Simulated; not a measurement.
# How many bands does the GW gap of SnS2 (P6_3mc) need?

Wanted: a G0W0 gap for SnS2 (P6_3mc) that is converged in bands and cutoff, or an estimate of the limit.

Main program and level: unnamed code; G0W0 on LDA, plane waves, PAW.

**1. The structure**

It takes space group P6_3mc (No. 186, hexagonal). The conventional cell has a = 3.633 Å, b = 3.633 Å, c = 11.430 Å, α = 90.00°, β = 90.00°, γ = 120.00°. Nearest to Sn lie 6 S at 2.56 Å. Nearest to S lie 3 Sn at 2.56 Å. Nearest to S lie 3 Sn at 2.56 Å. Farther neighbours and most contacts between anions are not listed.

Coordinates:

```cif
data_structure
_symmetry_space_group_name_H-M 'P6_3mc'
_symmetry_Int_Tables_number 186
_cell_length_a 3.6330
_cell_length_b 3.6330
_cell_length_c 11.4302
_cell_angle_alpha 90.000
_cell_angle_beta 90.000
_cell_angle_gamma 120.000
_cell_volume 130.65
loop_
_atom_site_label
_atom_site_type_symbol
_atom_site_symmetry_multiplicity
_atom_site_Wyckoff_symbol
_atom_site_fract_x
_atom_site_fract_y
_atom_site_fract_z
_atom_site_occupancy
Sn1 Sn 2 b 0.33333 0.66667 0.62510 1
S1 S 2 b 0.66667 0.33333 0.75324 1
S2 S 2 a 0.00000 0.00000 0.99666 1
```

The structure was relaxed with LDA. This is not the form that SnS2 usually takes at ambient conditions. The runs that relaxed it are not among those shown. The default PAW set here is soft_2. Its files were made with PBE.

**2. 137 empty bands, screening to 60 eV**

G0W0 replaces the xc potential by the self-energy, built once from these orbitals. Only a window of levels is corrected, while the sums run over the empty bands that the input names.

input.yaml

```yaml
crystal:
  lattice:
    - [3.6329521129, 0.0, 0.0]
    - [-1.8164760564, 3.1462288205, 0.0]
    - [0.0, 0.0, 11.4301507373]
  atoms:
    - { symbol: Sn, position: [0.3333333333, 0.6666666667, 0.6251043855] }
    - { symbol: Sn, position: [0.6666666667, 0.3333333333, 0.1251043855] }
    - { symbol: S, position: [0.6666666667, 0.3333333333, 0.7532371345] }
    - { symbol: S, position: [0.3333333333, 0.6666666667, 0.2532371345] }
    - { symbol: S, position: [0.0, 0.0, -0.00333952] }
    - { symbol: S, position: [0.0, 0.0, 0.49666048] }
kpoints:
  mp_grid: { grid: [6, 6, 2] }
hamiltonian:
  xc: lda
scf:
  occupations: { method: fixed }
gw:
  n_empty_bands: 137
  ecut_chi: 60
  qp_bands: [v2, c2]
  qp_kpoints: band_edges
  screening: { model: contour_deformation }
```

Command:

```bash
$ dft run input.yaml --threads 3 --pin off --max-ram 92160MiB --backend cuda --events-out ev --progress --plain --runs-dir out --devices 1 --max-vram 13GiB
```

Numbers of over 12 decimals in the logs are rounded to 6 here.

The log of the run:

```text
GPUs: using 1 of 1 available (devices: 1).
Engine: dft, x86_64-unknown-linux-gnu
Pseudopotentials: kind: paw
Pseudopotential: Sn, paw, valence charge 14, recommended cutoff 420 eV (normal), Sn.paw
Pseudopotential: S, paw, valence charge 6, recommended cutoff 420 eV (normal), S.paw
Functional definition: SPW92
  exchange = slater_x
  correlation = pw_c
device memory: the entry about to start is reckoned to put 1.1 GiB on a device that reports 56.6 GiB free (of which the cap on the GPU budget leaves the run 13.0 GiB)
GPU FFT provider: cuFFT
GPU libraries: cuBLAS 13.8.2, cuFFT 12.4.0, cuSOLVER 12.3.4
Crystal: 6 atoms, lattice volume = 130.648 Å³
Basis set: ecut = 420 eV, 2499 PW (Γ)
Bands: 32, of which v1, the nominal top of the filled ones, is band 26 counted from 1 (25 counted from 0)
Symmetry: 12 space group operations
Space group: P63mc (ITA 186), of the structure as read, at distance tolerance 5.1e-5 Å
k-points: 14 of 72
Non-local potential: Sn, projectors of the file, l = 0: 2, l = 1: 2, l = 2: 2, l = 3: 2
Non-local potential: S, projectors of the file, l = 0: 2, l = 1: 2, l = 2: 2
PAW form: soft (Blöchl's): semilocal exchange-correlation on the pseudo side does not see the compensation charge
PAW frozen core: Sn, regenerated for the run's functional, and the local potential with it (the file was generated under x = pbe(κ = 0.804, μ = 0.219515), c = pbe(β = 0.066725))
PAW frozen core: S, regenerated for the run's functional, and the local potential with it (the file was generated under x = pbe(κ = 0.804, μ = 0.219515), c = pbe(β = 0.066725))
PAW one-centre angular grid: Sn, 590 points (default); XC on 64 Gauss nodes
PAW one-centre angular grid: S, 110 points (default); XC on 64 Gauss nodes
Initial density: superposition of atomic densities (neutral atoms: chi_scale 0, normalization atom), corrected by the library's trained network
Initial wavefunctions: pseudopotential atomic-orbital guess
GPU buffer pool allocated for 50000 grid points (all kernels)
GPU transforms: local potential and band sums: pruned to the plane-wave sphere, on 25×25×80
Functional: x = slater, c = lda
SCF iter   1: F=—  HF=-15239.608935 eV  |F-HF|=—  |Δ(HF+E_count)|=         —  Δρ=7.91e-3  dr2=8.35e-2  ethr=1.77e-3  ⟨swp⟩=4.1  Hψ=1650  notcnv=0  defer=56
preconditioner: auto → Resta (q_TF=auto, 2.340 Å⁻¹)  ε∞=3.3  [insulator: Δε(μ)=0.792 eV  Ē_g=15.468 eV  n_scr=38 (ndim 8)  ℏωp=23.4 eV  f_vac=0.017  ε∞_Penn≈3.3]
SCF iter   2: F=—  HF=-15239.586872 eV  |F-HF|=—  |Δ(HF+E_count)|=   2.21e-2  Δρ=3.50e-3  dr2=1.08e-2  ethr=1.61e-4  ⟨swp⟩=2.4  Hψ=678  notcnv=0  defer=56
SCF iter   3: F=—  HF=-15239.583695 eV  |F-HF|=—  |Δ(HF+E_count)|=   3.18e-3  Δρ=7.28e-4  dr2=5.38e-4  ethr=2.08e-5  ⟨swp⟩=2.0  Hψ=812  notcnv=0  defer=56
SCF iter   4: F=—  HF=-15239.583586 eV  |F-HF|=—  |Δ(HF+E_count)|=   1.09e-4  Δρ=1.82e-4  dr2=4.24e-5  ethr=1.04e-6  ⟨swp⟩=2.9  Hψ=847  notcnv=0  defer=56
SCF iter   5: F=—  HF=-15239.583579 eV  |F-HF|=—  |Δ(HF+E_count)|=   6.34e-6  Δρ=3.92e-5  dr2=2.49e-6  ethr=8.15e-8  ⟨swp⟩=2.4  Hψ=807  notcnv=0  defer=43
SCF iter   6: F=—  HF=-15239.583580 eV  |F-HF|=—  |Δ(HF+E_count)|=   6.88e-7  Δρ=1.10e-5  dr2=1.99e-7  ethr=4.78e-9  ⟨swp⟩=2.5  Hψ=808  notcnv=0  defer=43
SCF iter   7: F=-15239.583580 eV  HF=-15239.583580 eV  |F-HF|=3.87e-8  |Δ(HF+E_count)|=   9.74e-9  Δρ=4.50e-6  dr2=5.25e-8  ethr=1.92e-10  ⟨swp⟩=9.4  Hψ=1724  notcnv=0
SCF 1 converged in 7 iterations: F = -15239.583580 eV  dr2 = 5.25e-8
  greatest PAW one-centre occupation: 0.994 electrons in one spin orbital (limit 2), on the Sn atom at site 1 (counted from 0), in its partial waves of l = 2
device memory: the entry about to start is reckoned to put 1.2 GiB (of the 1.3 GiB reckoned in all, the device holds 0.1 GiB already) on a device that reports 57.0 GiB free (of which the cap on the GPU budget leaves the run 12.9 GiB)
NSCF: frozen V_eff on 14 k-points, pencils in batches of 32, up to order 128
the band table was solved once the SCF had ended and its energy, with any forces and stress, was formed, with the checks that follow a solve (1822 applications of the Hamiltonian). They found nothing against the state; the energy, forces and stress were not computed again (output.eigenvalues in the input reference)
device memory: the entry about to start is reckoned to put 4.3 GiB on a device that reports 57.1 GiB free (of which the cap on the GPU budget leaves the run 13.0 GiB)
NSCF: frozen V_eff on 14 k-points
G₀W₀ screening: q 1/14
[... further progress lines ...]
SCF converged after 7 iterations
Free energy (F): -15239.583580 eV
Harris-Foulkes:  -15239.583580 eV  (|F-HF|=3.87e-8)
Internal energy: -15239.583580 eV  (E = F + TS)
E sigma→0 (E₀):  -15239.583580 eV
Fermi energy:    6.978454 eV
--- Per-component energies (eV) ---
  E_band       = -223.518677
  E_kinetic    = 806.701743
  E_local      = -3017.105431  (includes V_loc(G=0)·N_el)
  E_nonlocal   = 66.712557
  E_hartree    = 1608.096578
  E_xc         = -1140.108244
  E_vxc        = -545.405343  (∫ρ·V_xc dr)
  E_paw        = -10276.770709  (= ΣΔE_a)
  E_vpaw       = -750.616114  (= ΣTr[D̂ρ^β])
  E_aug_tail   = 0.000005  (compensation charges beyond the density's cutoff)
  E_ewald      = -3288.572664
  E_core_change = 1.462587  (= ΣΔE_core)
  E_smearing   = -0.000000  (= −TS)
  E_closure    = 0.000000  (closes the sum)
  Σ components = -15239.583580   (vs F -15239.583580, Δ=0.00e0)
--- Band table (eV; the first three rows and the last of 14) ---
  k-point 0: bands = [... 22 lower, 6.4243, 6.6213, 6.6213, 6.9785, 8.5697, 9.9365, 10.2209, 10.4249, ... 2 higher]
  k-point 1: bands = [... 22 lower, 6.5408, 6.5408, 6.5408, 6.5408, 9.4229, 9.4229, 10.3139, 10.3139, ... 2 higher]
  k-point 2: bands = [... 22 lower, 5.6658, 6.4506, 6.7610, 6.9382, 9.4693, 9.6820, 11.1318, 11.4145, ... 2 higher]
  k-point 13: bands = [... 22 lower, 5.9191, 5.9191, 5.9245, 5.9245, 9.1825, 9.1825, 12.7071, 12.7071, ... 2 higher]
--- G₀W₀: contour deformation, 7 samples at zero and on the imaginary axis and 1 off it, 72 q-points, 137 empty bands' worth ---
  eigenvalues of the whole cell's RPA ε∞ on this k-mesh (on a slab, of 1 + 4πα/V) = 7.8971, 9.7005, 9.7005; static W/v taken at q = 0 is 0.109044
  bands read: the sum over 163 bands ends inside a degenerate multiplet in 9 slots, whose members it reads at an even weight; the widest, k=1: bands 163 to 166 (counted from 1) at 1/4 each
  gw.qp_kpoints: band_edges: 11 of 14 stored k-points solved, in 1 pass; an edge of the gap read off the rows below is read off those points alone
    valence top: of the k-points left out ik 11 came nearest to being solved in a further pass, in band 25 (counted from 1, as in the quasiparticle table): it holds the edge there only if its correction is more favourable than any solved in that band by at least 0.537 eV; those differ by 0.113 eV
    conduction bottom: of the k-points left out ik 10 came nearest to being solved in a further pass, in band 27 (counted from 1, as in the quasiparticle table): it holds the edge there only if its correction is more favourable than any solved in that band by at least 1.034 eV; those differ by 0.153 eV
    ik  band        ε_KS         Σx   Σc(E_QP)       V_xc       Z   E_QP_lin       E_QP  E_QP is
     0    25      6.6213   -18.3970     2.1661   -16.2759  0.7422     6.6663     6.6663  root
     0    26      6.9785   -18.5136     2.4188   -16.1024  0.7419     6.9860     6.9860  root
     0    27      8.5697   -12.0572    -3.2207   -16.2544  0.7837     9.5602     9.5460  root
     0    28      9.9365   -12.1754    -3.6038   -16.7802  0.7623    10.9631    10.9375  root
     1    25      6.5408   -18.3576     2.2009   -16.1973  0.7410     6.5814     6.5814  root
     1    26      6.5408   -18.3576     2.2009   -16.1973  0.7410     6.5814     6.5814  root
     1    27      9.4229   -12.5015    -3.2572   -16.7211  0.7707    10.4048    10.3853  root
     1    28      9.4229   -12.5015    -3.2572   -16.7211  0.7707    10.4048    10.3853  root
     2    25      6.7610   -18.3870     2.1608   -16.2762  0.7436     6.8110     6.8110  root
     2    26      6.9382   -18.4089     2.3876   -16.0191  0.7415     6.9360     6.9360  root
     2    27      9.4693   -11.6711    -3.4714   -16.1189  0.7638    10.4683    10.4457  root
     2    28      9.6820   -11.9165    -3.5243   -16.4219  0.7586    10.6876    10.6631  root
     3    25      6.6178   -18.2930     2.2147   -16.1156  0.7415     6.6551     6.6551  root
     3    26      6.6178   -18.2930     2.2147   -16.1156  0.7415     6.6551     6.6551  root
     3    27      9.5847   -11.7456    -3.4983   -16.2200  0.7611    10.5842    10.5609  root
     3    28      9.5847   -11.7456    -3.4983   -16.2200  0.7611    10.5842    10.5609  root
     4    25      6.6376   -18.1429     2.3918   -15.7244  0.7387     6.6109     6.6109  root
     4    26      6.6610   -18.3773     2.2094   -16.1956  0.7422     6.6888     6.6888  root
     4    27      8.3654   -10.8665    -3.1418   -14.8804  0.7745     9.2493     9.2376  root
     4    28      8.8663   -10.6375    -3.3950   -14.9181  0.7709     9.7678     9.7520  root
     5    25      6.4455   -18.2099     2.2851   -15.9339  0.7386     6.4546     6.4546  root
     5    26      6.4455   -18.2099     2.2851   -15.9339  0.7386     6.4546     6.4546  root
     5    27      8.6753   -10.9459    -3.2578   -15.0872  0.7709     9.5731     9.5588  root
     5    28      8.6753   -10.9459    -3.2578   -15.0872  0.7709     9.5731     9.5588  root
[...]
9    25      6.6767   -18.3068     2.3680   -15.9310  0.7396     6.6690     6.6690  root
     9    26      6.6767   -18.3068     2.3680   -15.9310  0.7396     6.6690     6.6690  root
     9    27      9.4937   -11.8177    -3.4816   -16.2694  0.7557    10.4890    10.4639  root
     9    28      9.4937   -11.8177    -3.4816   -16.2694  0.7557    10.4890    10.4639  root
    12    25      5.7740   -17.4591     2.5844   -14.8118  0.7214     5.7110     5.7111  root
    12    26      6.5831   -18.2943     2.3898   -15.8838  0.7380     6.5624     6.5625  root
    12    27      9.3950   -11.6289    -3.4559   -16.0236  0.7546    10.3568    10.3337  root
    12    28      9.3950   -11.6289    -3.4559   -16.0236  0.7546    10.3568    10.3337  root
```

Elapsed: 16 s, on 1 × NVIDIA H100 80GB HBM3 (shared by 6 runs) with 3 threads of AMD EPYC 7R13 (Zen 3), shared host; peak memory 1.2 GiB; 21 s of CPU time.

Reading the cycles: dr2 is the Hartree energy of the density residual (eV), the measure of convergence; HF is the Harris–Foulkes estimate of the energy, which meets the free energy F at convergence.

Numbers from this step:

| Quantity | Value |
| --- | --- |
| bands summed | 163 |
| RPA ε∞ on this mesh (eigenvalues) | 7.897, 9.701, 9.701 |
| plane waves in the screening matrix | 135 |
| q-points in the mesh | 72 |
| G0W0 gap on the mesh | 1.662 eV |
| k of the valence top | 0, 0, 0 |
| k of the conduction bottom | 0, -0.5, 0 |
| starting gap on the mesh | 0.8468 eV |
| Z at the valence top | 0.7419 |
| Z at the conduction bottom | 0.7779 |
| least direct G0W0 gap on the computed points | 2.054 eV |

The gap on the mesh goes from 0.85 eV to 1.66 eV, a correction of +0.82 eV. Between the two edge states, bare exchange in place of the xc potential would open the gap by 6.24 eV, and correlation takes back 5.43 eV.

**3. 389 empty bands, screening to 120 eV**

Bands and screening cutoff are moved together, since each hides the error of the other.

Edit input.yaml of step 2 so:

```diff
@@ -19,4 +19,4 @@
 gw:
-  n_empty_bands: 137
-  ecut_chi: 60
+  n_empty_bands: 389
+  ecut_chi: 120
   qp_bands: [v2, c2]
```

The log of the run:

```text
GPUs: using 1 of 1 available (devices: 1).
[...]
GPU FFT provider: cuFFT
GPU libraries: cuBLAS 13.8.2, cuFFT 12.4.0, cuSOLVER 12.3.4
Crystal: 6 atoms, lattice volume = 130.648 Å³
Basis set: ecut = 420 eV, 2499 PW (Γ)
Bands: 32, of which v1, the nominal top of the filled ones, is band 26 counted from 1 (25 counted from 0)
Symmetry: 12 space group operations
[...]
k-points: 14 of 72
[...]
GPU buffer pool allocated for 50000 grid points (all kernels)
[...]
SCF iter   1: F=—  HF=-15239.608935 eV  |F-HF|=—  |Δ(HF+E_count)|=         —  Δρ=7.91e-3  dr2=8.35e-2  ethr=1.77e-3  ⟨swp⟩=4.1  Hψ=1650  notcnv=0  defer=56
[...]
SCF iter   7: F=-15239.583580 eV  HF=-15239.583580 eV  |F-HF|=3.87e-8  |Δ(HF+E_count)|=   9.74e-9  Δρ=4.50e-6  dr2=5.25e-8  ethr=1.92e-10  ⟨swp⟩=9.4  Hψ=1724  notcnv=0
SCF 1 converged in 7 iterations: F = -15239.583580 eV  dr2 = 5.25e-8
[...]
NSCF: frozen V_eff on 14 k-points, pencils in batches of 32, up to order 128
[...]
NSCF: frozen V_eff on 14 k-points
G₀W₀ screening: q 1/14
[... further progress lines ...]
SCF converged after 7 iterations
Free energy (F): -15239.583580 eV
[...]
Internal energy: -15239.583580 eV  (E = F + TS)
E sigma→0 (E₀):  -15239.583580 eV
Fermi energy:    6.978454 eV
[...]
--- Band table (eV; the first three rows and the last of 14) ---
  k-point 0: bands = [... 22 lower, 6.4243, 6.6213, 6.6213, 6.9785, 8.5697, 9.9365, 10.2209, 10.4249, ... 2 higher]
  k-point 1: bands = [... 22 lower, 6.5408, 6.5408, 6.5408, 6.5408, 9.4229, 9.4229, 10.3139, 10.3139, ... 2 higher]
  k-point 2: bands = [... 22 lower, 5.6658, 6.4506, 6.7610, 6.9382, 9.4693, 9.6820, 11.1318, 11.4145, ... 2 higher]
  k-point 13: bands = [... 22 lower, 5.9191, 5.9191, 5.9245, 5.9245, 9.1825, 9.1825, 12.7071, 12.7071, ... 2 higher]
[...]
0    25      6.6213   -18.3970     1.7990   -16.2759  0.7355     6.2971     6.2993  root
     0    26      6.9785   -18.5136     2.0268   -16.1024  0.7355     6.5912     6.5941  root
     0    27      8.5697   -12.0572    -3.6102   -16.2544  0.7782     9.1609     9.1567  root
     0    28      9.9365   -12.1754    -4.0071   -16.7802  0.7564    10.5420    10.5342  root
     1    25      6.5408   -18.3576     1.8364   -16.1973  0.7344     6.2146     6.2169  root
     1    26      6.5408   -18.3576     1.8364   -16.1973  0.7344     6.2146     6.2169  root
     1    27      9.4229   -12.5015    -3.6636   -16.7211  0.7649     9.9844     9.9790  root
     1    28      9.4229   -12.5015    -3.6636   -16.7211  0.7649     9.9844     9.9790  root
[...]
12    25      5.7740   -17.4591     2.2734   -14.8118  0.7159     5.3953     5.4001  root
    12    26      6.5831   -18.2943     2.0288   -15.8838  0.7317     6.1982     6.2015  root
    12    27      9.3950   -11.6289    -3.8380   -16.0236  0.7489     9.9585     9.9516  root
    12    28      9.3950   -11.6289    -3.8380   -16.0236  0.7489     9.9585     9.9516  root
```

Elapsed: 31 s, on 1 × NVIDIA H100 80GB HBM3 (shared by 6 runs) with 3 threads; peak memory 1.7 GiB; 42 s of CPU time.

This step gave:

```yaml
bands_summed: 415
rpa_eps_infinity_on_this_mesh_eigenvalues: 7.867, 9.537, 9.537
plane_waves_in_the_screening_matrix: 411
q_points_in_the_mesh: 72
g0w0_gap_on_the_mesh: 1.721 eV
k_of_the_valence_top: 0, 0, 0
k_of_the_conduction_bottom: 0, -0.5, 0
starting_gap_on_the_mesh: 0.8468 eV
z_at_the_valence_top: 0.7355
z_at_the_conduction_bottom: 0.7734
least_direct_g0w0_gap_on_the_computed_points: 2.086 eV
```

Against the run with 6×6×2 mesh, 137 empty bands, screening to 60 eV, the gap moves by +0.06 eV.

**4. 839 empty bands, screening to 200 eV**

Edit input.yaml of step 3 so:

```diff
@@ -19,4 +19,4 @@
 gw:
-  n_empty_bands: 389
-  ecut_chi: 120
+  n_empty_bands: 839
+  ecut_chi: 200.0
   qp_bands: [v2, c2]
```

The log of the run:

```text
GPUs: using 1 of 1 available (devices: 1).
[...]
GPU FFT provider: cuFFT
GPU libraries: cuBLAS 13.8.2, cuFFT 12.4.0, cuSOLVER 12.3.4
Crystal: 6 atoms, lattice volume = 130.648 Å³
Basis set: ecut = 420 eV, 2499 PW (Γ)
Bands: 32, of which v1, the nominal top of the filled ones, is band 26 counted from 1 (25 counted from 0)
Symmetry: 12 space group operations
[...]
k-points: 14 of 72
[...]
1    28      9.4229   -12.5015    -3.8821   -16.7211  0.7637     9.7623     9.7605  root
[...]
12    25      5.7740   -17.4591     2.1231   -14.8118  0.7151     5.2398     5.2499  root
    12    26      6.5831   -18.2943     1.8533   -15.8838  0.7306     6.0186     6.0260  root
    12    27      9.3950   -11.6289    -4.0408   -16.0236  0.7477     9.7514     9.7488  root
    12    28      9.3950   -11.6289    -4.0408   -16.0236  0.7477     9.7514     9.7488  root
[key lines of the parts left out:]
SCF converged after 7 iterations
Free energy (F): -15239.583580 eV
Fermi energy:    6.978454 eV
```

The job ended after 1.8 min (1 × NVIDIA H100 80GB HBM3 (shared by 6 runs) with 3 threads; peak memory 3.2 GiB; 3.1 min of CPU time).

This step gave:

```
bands summed                                 : 865
RPA ε∞ on this mesh (eigenvalues)            : 7.867, 9.532, 9.532
plane waves in the screening matrix          : 837
G0W0 gap on the mesh                         : 1.733 eV
k of the valence top                         : 0, 0, 0
k of the conduction bottom                   : 0, -0.5, 0
starting gap on the mesh                     : 0.8468 eV
least direct G0W0 gap on the computed points : 2.088 eV
```

Against the run with 6×6×2 mesh, 389 empty bands, screening to 120 eV, the gap moves by +0.012 eV.

[end of part 1 of 2]

[Paths, hosts, dates, memory and timing lines, banners, echoed tables and standing remarks are left out of the program output.]

[Logs are printed without paths, hosts, clocks, repeated set-up lines and the standing remarks that a program may print on its own settings, such as how far it seeks lower states.]

[Runs of the session that timed out or met a known fault of the program may be left out.]

[Cells called generated may have been cut or substituted from an entry of the Crystallography Open Database or the Materials Project.]

[Hosts, paths, dates, database ids (printed as entryN), source tags and the programs' standing remarks are cut or masked in the printed files.]
